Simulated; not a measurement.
# Bands, cutoff and cost in G0W0 for CaTiO3 (I4/mcm), part 2 of 2

How do accuracy and time trade against each other in G0W0 on CaTiO3 (I4/mcm)?

G0W0 on LDA, plane waves, PAW. Known limits of the many-body steps: not at the basis limit.

So far. Step 4 (755 empty bands, screening to 200 eV): Against the run with 4×4×4 mesh, 351 empty bands, screening to 120 eV, the gap moves by +0.06 eV.

## 5. Changing the frequency model: 4×4×4 mesh, 755 empty bands, screening to 200 eV, plasmon pole

A plasmon pole stands in for the full frequency dependence of the screening; this run shows what that costs in accuracy.

input.yaml

```yaml
crystal:
  lattice:
    - [-2.7492, 2.7492, 3.8914]
    - [2.7492, -2.7492, 3.8914]
    - [2.7492, 2.7492, -3.8914]
  atoms:
    - { symbol: Ca, position: [0.75, 0.25, 0.5] }
    - { symbol: Ca, position: [0.25, 0.75, 0.5] }
    - { symbol: Ti, position: [0.0, 0.0, 0.0] }
    - { symbol: Ti, position: [0.5, 0.5, 0.0] }
    - { symbol: O, position: [0.25, 0.25, 0.0] }
    - { symbol: O, position: [0.75, 0.75, 0.0] }
    - { symbol: O, position: [0.7284, 0.2284, 0.9568] }
    - { symbol: O, position: [0.2284, 0.2716, 0.5] }
    - { symbol: O, position: [0.2716, 0.7716, 0.0432] }
    - { symbol: O, position: [0.7716, 0.7284, 0.5] }
kpoints:
  mp_grid: { grid: [4, 4, 4] }
hamiltonian:
  xc: lda
scf:
  occupations: { method: fixed }
gw:
  n_empty_bands: 755
  ecut_chi: 200.0
  qp_bands: [v3, c3]
  qp_kpoints: band_edges
  screening: { model: godby_needs }
```

Run with:

```
> dft run input.yaml --threads 3 --pin off --max-ram 64512MiB --backend cuda --events-out ev --progress --plain --runs-dir out --devices 1 --max-vram 24GiB  # rebuilt from the run's record
```

Numbers of over 12 decimals in the logs are rounded to 6 here.

Output:

```text
GPUs: using 1 of 1 available (devices: 1).
[...]
GPU FFT provider: cuFFT
GPU libraries: cuBLAS 13.8.2, cuFFT 12.4.0, cuSOLVER 12.3.4
Crystal: 10 atoms, lattice volume = 117.646 Å³
Basis set: ecut = 420 eV, 2277 PW (Γ)
Bands: 50, of which v1, the nominal top of the filled ones, is band 40 counted from 1 (39 counted from 0)
Symmetry: 16 space group operations
[...]
k-points: 13 of 64
[...]
1    39      7.9704   -25.9940     4.3273   -21.3735  0.7645     7.6763     7.6773  root
[...]
12    40      8.4661   -25.6536     4.4750   -20.8938  0.7579     8.1808     8.1814  root
    12    41     10.6200   -13.0016    -6.8550   -21.3685  0.7712    12.1506    12.1320  root
    12    42     12.2822   -14.8371    -7.0397   -23.4230  0.7596    13.8682    13.8283  root
    12    43     12.2822   -14.8371    -7.0397   -23.4230  0.7596    13.8682    13.8283  root
[key lines of the parts left out:]
SCF converged after 8 iterations
Free energy (F): -11794.417908 eV
Fermi energy:    8.580790 eV
```

The job ended after 75 s (1 × NVIDIA H100 80GB HBM3 (shared by 3 runs) with 3 threads of AMD EPYC 7R13 (Zen 3), shared host; peak memory 6.3 GiB; 2.5 min of CPU time).

Numbers from this step:

```
bands summed                                 : 795
plasmon-pole fit frequency                   : 30.62 eV
RPA ε∞ on this mesh (eigenvalues)            : 6.391, 6.391, 6.426
plane waves in the screening matrix          : 749
G0W0 gap on the mesh                         : 3.598 eV
k of the valence top                         : 0, 0, 0
k of the conduction bottom                   : 0, 0, 0
starting gap on the mesh                     : 1.860 eV
least direct G0W0 gap on the computed points : 3.598 eV
```

Against the run with 4×4×4 mesh, 755 empty bands, screening to 200 eV, the gap moves by −0.006 eV.

## 6. Changing the files and raising the bands: 4×4×4 mesh, 1119 empty bands, screening to 260 eV, hard PAW files

Other atomic data (hard PAW) test the pseudisation: the cutoff goes from 420 to 930 eV, with the same valence electrons. Bands and screening cutoff change too, so the step is no clean test of the files.

Edit input.yaml of step 5 so:

```diff
@@ -20,2 +20,3 @@
   xc: lda
+  pseudopotentials: { kind: paw, source: dft }
 scf:
@@ -23,6 +24,6 @@
 gw:
-  n_empty_bands: 755
-  ecut_chi: 200.0
+  n_empty_bands: 1119
+  ecut_chi: 260.0
   qp_bands: [v3, c3]
   qp_kpoints: band_edges
-  screening: { model: godby_needs }
+  screening: { model: contour_deformation }
```

Output:

```text
GPUs: using 1 of 1 available (devices: 1).
[...]
GPU FFT provider: cuFFT
GPU libraries: cuBLAS 13.8.2, cuFFT 12.4.0, cuSOLVER 12.3.4
Crystal: 10 atoms, lattice volume = 117.646 Å³
Basis set: ecut = 930 eV, 7631 PW (Γ)
Bands: 50, of which v1, the nominal top of the filled ones, is band 40 counted from 1 (39 counted from 0)
Symmetry: 16 space group operations
[...]
k-points: 13 of 64
[...]
1    39      7.9379   -25.9910     4.0292   -21.3731  0.7170     7.3419     7.3492  root
[...]
12    40      8.4352   -25.6558     4.1882   -20.8971  0.7083     7.8576     7.8648  root
    12    41     10.5858   -12.9792    -7.1176   -21.3356  0.7269    11.8589    11.8246  root
    12    42     12.2527   -14.8210    -7.4584   -23.3959  0.6865    13.4093    13.3692  root
    12    43     12.2527   -14.8210    -7.4584   -23.3959  0.6865    13.4093    13.3692  root
[key lines of the parts left out:]
SCF converged after 10 iterations
Free energy (F): -11794.691598 eV
Fermi energy:    8.549372 eV
```

Wall time 2.3 min (1 × NVIDIA H100 80GB HBM3 (shared by 3 runs) with 3 threads); peak memory 5.7 GiB; 4.3 min of CPU time.

Numbers from this step:

* bands summed: 1159
* RPA ε∞ on this mesh (eigenvalues): 6.390, 6.390, 6.426
* plane waves in the screening matrix: 1139
* G0W0 gap on the mesh: 3.629 eV
* k of the valence top: 0, 0, 0
* k of the conduction bottom: 0, 0, 0
* starting gap on the mesh: 1.857 eV
* least direct G0W0 gap on the computed points: 3.629 eV

Against the run with 4×4×4 mesh, 755 empty bands, screening to 200 eV, the gap moves by +0.03 eV.

## 7. The runs together

Times are wall times on 1 × NVIDIA H100 80GB HBM3 (shared by 3 runs) with 3 threads of AMD EPYC 7R13 (Zen 3), shared host, good to a factor of about two.

| mesh | files | frequency | bands summed | cutoff (eV) | start (eV) | G0W0 (eV) | time | host memory (GiB) |
| --- | --- | --- | --- | --- | --- | --- | --- | --- |
| 4×4×4 | default PAW | contour deformation | 164 | 60 | 1.860 | 3.676 | 8.1 s | 1.2 |
| 4×4×4 | default PAW | contour deformation | 391 | 120 | 1.860 | 3.543 | 12 s | 1.6 |
| 4×4×4 | default PAW | contour deformation | 795 | 200 | 1.860 | 3.604 | 28 s | 2.7 |
| 4×4×4 | default PAW | plasmon pole | 795 | 200 | 1.860 | 3.598 | 75 s | 6.3 |
| 4×4×4 | hard PAW | contour deformation | 1159 | 260 | 1.857 | 3.629 | 2.3 min | 5.7 |

The parts of the quasiparticle energy at the two band edges (eV; QP = start + Σx + Σc − Vxc):

| run | edge | start | Σx | Σc | Vxc | Z | QP |
| --- | --- | --- | --- | --- | --- | --- | --- |
| 164 bands | valence top | 8.58 | -25.72 | 4.80 | -21.07 | 0.72 | 8.73 |
| 164 bands | conduction bottom | 10.44 | -12.76 | -6.01 | -20.74 | 0.74 | 12.41 |
| 391 bands | valence top | 8.58 | -25.72 | 4.50 | -21.07 | 0.72 | 8.43 |
| 391 bands | conduction bottom | 10.44 | -12.76 | -6.45 | -20.74 | 0.74 | 11.97 |
| 795 bands | valence top | 8.58 | -25.72 | 4.26 | -21.07 | 0.71 | 8.19 |
| 795 bands | conduction bottom | 10.44 | -12.76 | -6.63 | -20.74 | 0.74 | 11.79 |

## 8. Results

- 164 bands, 60 eV: 3.676 eV
- 391 bands, 120 eV: 3.543 eV
- 795 bands, 200 eV: 3.604 eV
- mesh and start: 4×4×4, LDA

In words: From 164 to 795 bands the gap moves by −0.07 eV while the time grows 3.4-fold. Σc changes by −0.55 eV at the valence top and −0.62 eV at the conduction bottom, so the levels themselves move more than the gap between them. The gap turns back along the series, so no limit is drawn from it. The plasmon-pole model gives −0.01 eV against contour deformation, 0 % of the correction, and saved no time in this program. With hard PAW files and 1159 bands the gap is 3.63 eV.

[Paths, hosts, dates, memory and timing lines, banners, echoed tables and standing remarks are left out of the program output.]

[Logs are printed without paths, hosts, clocks, repeated set-up lines and the standing remarks that a program may print on its own settings, such as how far it seeks lower states.]

[Runs of the session that timed out or met a known fault of the program may be left out.]

[Cells called generated may have been cut or substituted from an entry of the Crystallography Open Database or the Materials Project.]

[Hosts, paths, dates, database ids (printed as entryN), source tags and the programs' standing remarks are cut or masked in the printed files.]
